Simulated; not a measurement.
# Sharvin conductance of ThAs (Fm-3m)

Is ThAs (Fm-3m) a good ballistic conductor?

Program: an electronic-structure code. Level of theory: plane-wave DFT, PBEsol, PAW files; ballistic transport by layer matching (Landauer), zero bias. Results are calculated unless marked as measured.

This is a report of a sequence of runs, with most program output left out.

## Step 1: Set-up

Symmetry: Fm-3m, No. 225, cubic system. Conventional cell: a = 6.014 Å, b = 6.014 Å, c = 6.014 Å, α = 90.00°, β = 90.00°, γ = 90.00°. Nearest to Th lie 6 As at 3.01 Å. As has 6 Th at 3.01 Å nearest. Farther neighbours are not listed.

## Step 2: The bulk crystal

A single point of the primitive cell comes first: the pressure and the density of states show where the cell and the Fermi level stand, and the states by energy give velocity sums over the whole Fermi surface.

The input, input.yaml:

```yaml
crystal:
  lattice:
    - [0.0, 3.0068523739, 3.0068523739]
    - [3.0068523739, 0.0, 3.0068523739]
    - [3.0068523739, 3.0068523739, 0.0]
  atoms:
    - { symbol: Th, position: [0.5, 0.5, 0.5] }
    - { symbol: As, position: [0.0, 0.0, 0.0] }
hamiltonian:
  xc: pbesol
scf:
  occupations: { method: methfessel_paxton, width: 0.1 }
kpoints:
  mp_grid: { grid: [12, 12, 12] }
output:
  states_by_energy: { minimum_broadening: 0.025 }
  dos: { projected: false, e_range: [-8, 6], de: 0.05 }
  forces: true
  stress: true
  write_potential: true
  write_density: true
  volumetric_format: npy
  elf: true
```

Launch:

```sh
$ dft run input.yaml --threads 4 --pin off --max-ram 8192MiB --backend cpu --events-out ev --progress --plain --runs-dir out
```

Elapsed: 32 s, on 4 threads of Intel Xeon Platinum 8559C (Emerald Rapids), shared host; peak memory 1 GiB; 1.9 min of CPU time.

This step gave:

| Item | Value |
| --- | --- |
| free energy | -17871.9089 eV |
| energy at zero smearing | -17871.9088 eV |
| Fermi energy | 13.47 eV |
| pressure | -3.534 GPa |

The density of states has structure finer than the step of the table below, so its rows give means over 0.5 eV, whole bins alone (the curve runs from -8 to 1.35 eV). Peaks (eV: height): -2.45: 6.09.

Cut short of the highest computed levels, where the bands run out. Table of density of states by energy, zero at the Fermi level; means over each step:

```csv
energy (eV),density of states (states/eV a cell)
-5.5,0
-5.0,0.200
-4.5,0.966
-4.0,1.38
-3.5,0.953
-3.0,2.89
-2.5,4.08
-2.0,1.47
-1.5,0.172
-1.0,0.452
-0.5,0.822
0.0,1.34
0.5,1.72
1.0,2.68
```

ELF in the ac plane of the conventional cell at fractional y = 0.000, with atoms of Th and As within 0.2 Å of it. It is the smooth field of the valence electrons, not physical close to the nuclei.

Values, 9 rows by 16 columns, each cell a mean:
```
0.35 0.52 0.66 0.53 0.26 0.54 0.74 0.47 0.37 0.66 0.70 0.33 0.37 0.64 0.60 0.41
0.59 0.59 0.55 0.37 0.16 0.20 0.39 0.53 0.55 0.46 0.27 0.14 0.27 0.49 0.58 0.59
0.42 0.35 0.21 0.14 0.22 0.38 0.47 0.50 0.50 0.48 0.43 0.30 0.16 0.16 0.28 0.40
0.55 0.71 0.62 0.28 0.35 0.64 0.64 0.52 0.47 0.59 0.67 0.51 0.23 0.46 0.74 0.63
0.07 0.48 0.74 0.39 0.39 0.64 0.55 0.25 0.21 0.41 0.64 0.54 0.30 0.62 0.69 0.19
0.68 0.72 0.51 0.21 0.33 0.62 0.66 0.60 0.58 0.64 0.66 0.48 0.20 0.36 0.65 0.70
0.36 0.31 0.23 0.17 0.20 0.28 0.35 0.39 0.40 0.37 0.31 0.22 0.17 0.20 0.27 0.35
0.62 0.64 0.62 0.44 0.18 0.26 0.53 0.66 0.66 0.60 0.39 0.17 0.30 0.57 0.65 0.64
0.27 0.45 0.65 0.53 0.28 0.60 0.72 0.31 0.19 0.55 0.72 0.37 0.38 0.64 0.57 0.31
```
Columns run along a (6.0 Å), rows up along c (6.0 Å), edges of the conventional cell, whose origin can differ from the input's. Atoms in or near the plane, at fractional coordinates: Th at (0.50, 0.00), Th at (0.00, 0.50), As at (0.00, 0.00), As at (0.50, 0.50).

Valence density in the ac plane of the conventional cell at fractional y = 0.000, with atoms of Th and As within 0.2 Å of it. It is the smooth field of the valence electrons, not physical close to the nuclei.

Ten steps, logarithmic in the rise over the least value, from '_' (0 e/Å³) to '@' (27 e/Å³), each cell a mean:
```
@@**--....::----::----::....::==%%
++--::..__..::--------::____..::==
::....______..::--::::________..::
....__________......____________..
....__________......____________..
--::..______....::::..________::::
----::..__..::--++==::..____::----
::----::....--**@@%%==::....::----
::----::....--##@@@@++::....----::
------..__..::++##**--......::----
----::______..::----::..____..::--
::..__________........________..::
..______________....____________..
....__________..::::..________....
--::..______::------::..____..::--
##++::..__..----------::......--**
@@##--....::----::::----....::++@@
```
Columns run along a (6.0 Å), rows up along c (6.0 Å), edges of the conventional cell, whose origin can differ from the input's. Atoms in or near the plane, at fractional coordinates: Th at (0.50, 0.00), Th at (0.00, 0.50), As at (0.00, 0.00), As at (0.50, 0.50).

Electrostatic potential energy in the ac plane of the conventional cell at fractional y = 0.000, with atoms of Th and As within 0.2 Å of it. With pseudopotentials it is smooth inside the atoms' cores, unlike the true potential.

Ten even steps from '_' (-78 eV) to '@' (25 eV), each cell a mean:
```
@@%%##%%%%##==..____::**%%%%####@@
####%%%%%%%%**--::::==##%%%%%%####
##%%%%@@%%%%##**++**##%%%%@@%%%%##
%%%%%%@@@@%%%%%%%%%%%%%%%%@@@@%%%%
%%%%%%%%@@@@%%%%%%%%%%@@@@%%%%%%%%
****##%%%%@@%%%%####%%%%@@%%%%##**
::--**%%%%%%%%########%%%%%%##==::
__..==##%%%%##%%@@@@####%%%%**::__
____==##%%%%##@@@@@@####%%%%++::__
__::++##%%%%####@@%%##%%%%%%**--..
==++##%%%%%%%%######%%%%%%%%##**==
####%%%%@@@@%%%%%%%%%%@@@@%%%%%%##
%%%%%%@@@@@@%%%%%%%%%%%%@@@@%%%%%%
%%%%%%@@@@%%%%######%%%%%%@@@@%%%%
####%%%%%%%%##++====**##%%%%%%%%##
%%####%%%%##++::__..--**%%%%%%##%%
@@%%##%%%%##==______::**%%%%####@@
```
Columns run along a (6.0 Å; values clipped at the 3rd and 97th percentile), rows up along c (6.0 Å), edges of the conventional cell, whose origin can differ from the input's. Atoms in or near the plane, at fractional coordinates: Th at (0.50, 0.00), Th at (0.00, 0.50), As at (0.00, 0.00), As at (0.50, 0.50).

The pressure of -3.5 GPa shows that this functional would shrink the cell, by an amount that the stiffness sets; the lattice is kept as given.

## Step 3: Current along the normal of (100)

The cell is set up so that its first two vectors span the (100) plane. A perfect crystal passes every channel, so the count of right-moving states at the Fermi level is the result. The mesh across the current, 18×18, is finer than the density's, because channels open and close sharply across the zone. Energies from -0.27 to 0.27 eV in steps of 0.036 eV cover the slope of the Fermi function at 300 K, so the program can form a conductance.

System of this step: ThAs. The structure is cubic, space group Fm-3m (No. 225). The conventional cell has a = 6.014 Å, b = 6.014 Å, c = 6.014 Å, α = 90.00°, β = 90.00°, γ = 90.00°. As has 6 Th at 3.01 Å nearest. Th has 6 As at 3.01 Å nearest. built on the (1 0 0) plane. Farther neighbours are not listed.

The input, input.yaml:

```yaml
crystal:
  lattice:
    - [4.2523314072, 0.0, 0.0]
    - [0.0, 4.2523314072, 0.0]
    - [0.0, 0.0, 6.0137047478]
  atoms:
    - { symbol: As, position: [0.0, 0.0, 0.0] }
    - { symbol: Th, position: [0.5, 0.5, 0.0] }
    - { symbol: Th, position: [0.0, 0.0, 0.5] }
    - { symbol: As, position: [0.5, 0.5, 0.5] }
hamiltonian:
  xc: pbesol
scf:
  occupations: { method: methfessel_paxton, width: 0.1 }
kpoints:
  mp_grid: { grid: [9, 9, 7] }
output:
  transmission:
    leads: [[0, 0]]
    kmesh: [18, 18]
    e_range: [-0.27, 0.27]
    de: 0.036
```

The job ended after 2.2 min (4 threads; peak memory 0.63 GiB).

Numbers from this step:

- free energy: -35743.8196 eV
- energy at zero smearing: -35743.8191 eV
- Fermi energy: 13.46 eV
- cell area: 18.08 Å²
- ballistic conductance of the lead: 5.55e14 S/m²
- estimated errors of the lead's conductance: 0, 6.2, 0.2 % (band edges, k-mesh, distance from neutral)
- lead conductance per cell: 1.296 G₀

Per spin. Open channels, zone mean, lead against energy, zero at the Fermi level:

```csv
energy (eV),"open channels, zone mean, lead"
-0.270,1.06
-0.234,1.15
-0.198,1.17
-0.162,1.22
-0.126,1.27
-0.090,1.27
-0.054,1.27
-0.018,1.40
0.018,1.31
0.054,1.22
0.090,1.18
0.126,1.19
0.162,1.23
0.198,1.22
0.234,1.16
0.270,1.23
```

Open channels over k1 and k2. At -0.0180 eV from the Fermi level (the log's summary may quote the solved energy on the other side of it).

Ten even steps from '_' (0.00) to '@' (3.00):
```
************----______----**********
**********------______------********
********@@--------__--------@@******
******@@--------**--**--------@@****
****----------****@@****----------**
**----------******--******----------
__--------********--********--------
______--**********--**********--____
________--@@--------------@@--______
______--**********--**********--____
__--------********--********--------
**----------******--******----------
****----------****@@****----------**
******@@--------**--**--------@@****
********@@--------__--------@@******
**********------______------********
************----______----**********
**************__________************
```
Columns: k1 (b1) from -0.5 to 0.444; rows upwards: k2 (b2) from -0.5 to 0.444.

K parallel (0, 0); listed up to 1.5 Å⁻¹. Im kz of the slowest decaying states against energy, zero at the Fermi level:

```csv
energy (eV),decay 1 (Å⁻¹),decay 2 (Å⁻¹),decay 3 (Å⁻¹),decay 4 (Å⁻¹)
-0.270,0.147,0.190,0.232,0.560
-0.234,0.148,0.183,0.233,0.564
-0.198,0.148,0.176,0.234,0.568
-0.162,0.149,0.167,0.235,0.571
-0.126,0.149,0.158,0.236,0.575
-0.090,0.148,0.149,0.237,0.578
-0.054,0.137,0.150,0.238,0.581
-0.018,0.124,0.150,0.238,0.585
0.018,0.109,0.150,0.239,0.588
0.054,0.0909,0.150,0.240,0.591
0.090,0.0675,0.150,0.240,0.594
0.126,0.0271,0.149,0.241,0.597
0.162,0.0424,0.149,0.242,0.600
0.198,0.0644,0.149,0.242,0.603
0.234,0.0794,0.148,0.243,0.606
0.270,0.0910,0.148,0.243,0.608
```

The program's largest error estimate for it is 6.2 %, from the k-mesh.

By hand: G/A = G0 N/A = 7.748×10⁻⁵ S × 1.296 / 18.08×10⁻²⁰ m² = 0.555×10¹⁵ S/m², with N the thermal mean of the channels per spin.

## Step 4: Current along the normal of (110)

The cell is set up so that its first two vectors span the (110) plane. A perfect crystal passes every channel, so the count of right-moving states at the Fermi level is the result.

This run holds the same structure in another cell (b 4.252 → 6.014 Å, c 6.014 → 4.252 Å).

The input, input.yaml:

```yaml
crystal:
  lattice:
    - [4.2523314072, 0.0, 0.0]
    - [0.0, 6.0137047478, 0.0]
    - [0.0, 0.0, 4.2523314072]
  atoms:
    - { symbol: As, position: [0.0, 0.0, 0.0] }
    - { symbol: Th, position: [0.0, 0.5, 0.0] }
    - { symbol: Th, position: [0.5, 0.0, 0.5] }
    - { symbol: As, position: [0.5, 0.5, 0.5] }
hamiltonian:
  xc: pbesol
scf:
  occupations: { method: methfessel_paxton, width: 0.1 }
kpoints:
  mp_grid: { grid: [9, 7, 9] }
output:
  transmission:
    leads: [[0, 0]]
    kmesh: [18, 12]
    e_range: [-0.27, 0.27]
    de: 0.036
```

Wall time 4.7 min (4 threads); peak memory 0.96 GiB; 15 min of CPU time.

Numbers from this step:

- cell area: 25.57 Å²
- ballistic conductance of the lead: 6.20e14 S/m²
- estimated errors of the lead's conductance: 0, 7.2, 0.6 % (band edges, k-mesh, distance from neutral)
- lead conductance per cell: 2.047 G₀

Per spin. Table of open channels, zone mean, lead by energy, zero at the Fermi level:

```csv
energy (eV),"open channels, zone mean, lead"
-0.270,1.69
-0.234,1.75
-0.198,1.87
-0.162,1.93
-0.126,1.95
-0.090,2.06
-0.054,2.13
-0.018,2.17
0.018,2.05
0.054,1.90
0.090,1.91
0.126,1.92
0.162,1.95
0.198,2
0.234,1.99
0.270,2.13
```

Open channels over k1 and k2. At -0.0180 eV from the Fermi level (the log's summary may quote the solved energy on the other side of it).

Ten even steps from '0' (0.00) to '9' (4.00):
```
000005555555550000
555577555555577555
555577995559977555
555577799599777555
555577777777777555
555577777277777555
555577777777777555
555577799599777555
555577995559977555
555577555555577555
000005555555550000
000005555555550000
```
Columns: k1 (b1) from -0.5 to 0.444; rows upwards: k2 (b2) from -0.5 to 0.417.

K parallel (0, 0); listed up to 1.5 Å⁻¹. Im kz of the slowest decaying states against energy, zero at the Fermi level:

```csv
energy (eV),decay 1 (Å⁻¹),decay 2 (Å⁻¹),decay 3 (Å⁻¹),decay 4 (Å⁻¹)
-0.270,0.154,0.220,0.223,0.277
-0.234,0.152,0.209,0.220,0.279
-0.198,0.149,0.193,0.221,0.280
-0.162,0.145,0.175,0.221,0.279
-0.126,0.140,0.154,0.221,0.272
-0.090,0.129,0.134,0.221,0.266
-0.054,0.0948,0.126,0.221,0.259
-0.018,0.031,0.117,0.221,0.253
0.018,0.105,0.220,0.239,0.248
0.054,0.0899,0.199,0.220,0.242
0.090,0.0690,0.147,0.219,0.237
0.126,0.0331,0.0591,0.219,0.233
0.162,0.0633,0.218,0.229,0.290
0.198,0.0897,0.217,0.225,0.291
0.234,0.106,0.215,0.222,0.291
0.270,0.118,0.214,0.219,0.292
```

The ballistic conductance of the lead is 6.2e14 S/m², 12 % over the 5.6e14 S/m² of the last finished run, no more than the error estimates, leads' steps apart, of 6.2 and 7.2 % together.

## Step 5: Current along the normal of (111)

The cell is set up so that its first two vectors span the (111) plane. A perfect crystal passes every channel, so the count of right-moving states at the Fermi level is the result.

System of this step: ThAs. The structure is cubic, space group Fm-3m (No. 225). The conventional cell has a = 6.014 Å, b = 6.014 Å, c = 6.014 Å, α = 90.00°, β = 90.00°, γ = 90.00°. Nearest to As lie 6 Th at 3.01 Å. Nearest to Th lie 6 As at 3.01 Å. built on the (1 1 1) plane. Farther neighbours are not listed.

The input, input.yaml:

```yaml
crystal:
  lattice:
    - [4.2523314072, 0.0, 0.0]
    - [-2.1261657036, 3.682627024, 0.0]
    - [2.1261657036, -1.2275423413, 3.472014055]
  atoms:
    - { symbol: As, position: [0.0, 0.0, 0.0] }
    - { symbol: Th, position: [0.5, 0.5, 0.5] }
hamiltonian:
  xc: pbesol
scf:
  occupations: { method: methfessel_paxton, width: 0.1 }
kpoints:
  mp_grid: { grid: [11, 11, 11] }
output:
  transmission:
    leads: [[0, 0]]
    kmesh: [22, 22]
    e_range: [-0.27, 0.27]
    de: 0.036
```

The job ended after 48 s (4 threads; peak memory 0.56 GiB).

Numbers from this step:

```yaml
free_energy: -17871.9032 eV
energy_at_zero_smearing: -17871.9031 eV
fermi_energy: 13.43 eV
cell_area: 15.66 Å²
ballistic_conductance_of_the_lead: 6.50e14 S/m²
estimated_errors_of_the_lead_s_conductance: 0, 4.2, 0.5 % (band edges, k-mesh, distance from neutral)
lead_conductance_per_cell: 1.315 G₀
```

Per spin. The open channels, zone mean, lead by energy, zero at the Fermi level:

```csv
energy (eV),"open channels, zone mean, lead"
-0.270,1.04
-0.234,1.07
-0.198,1.15
-0.162,1.15
-0.126,1.22
-0.090,1.25
-0.054,1.33
-0.018,1.33
0.018,1.35
0.054,1.30
0.090,1.23
0.126,1.26
0.162,1.25
0.198,1.29
0.234,1.31
0.270,1.31
```

[end of part 1 of 2]

[Logs are printed without paths, hosts, clocks, repeated set-up lines and the standing remarks that a program may print on its own settings, such as how far it seeks lower states.]

[Hosts, paths, dates, database ids (printed as entryN), source tags and the programs' standing remarks are cut or masked in the printed files.]
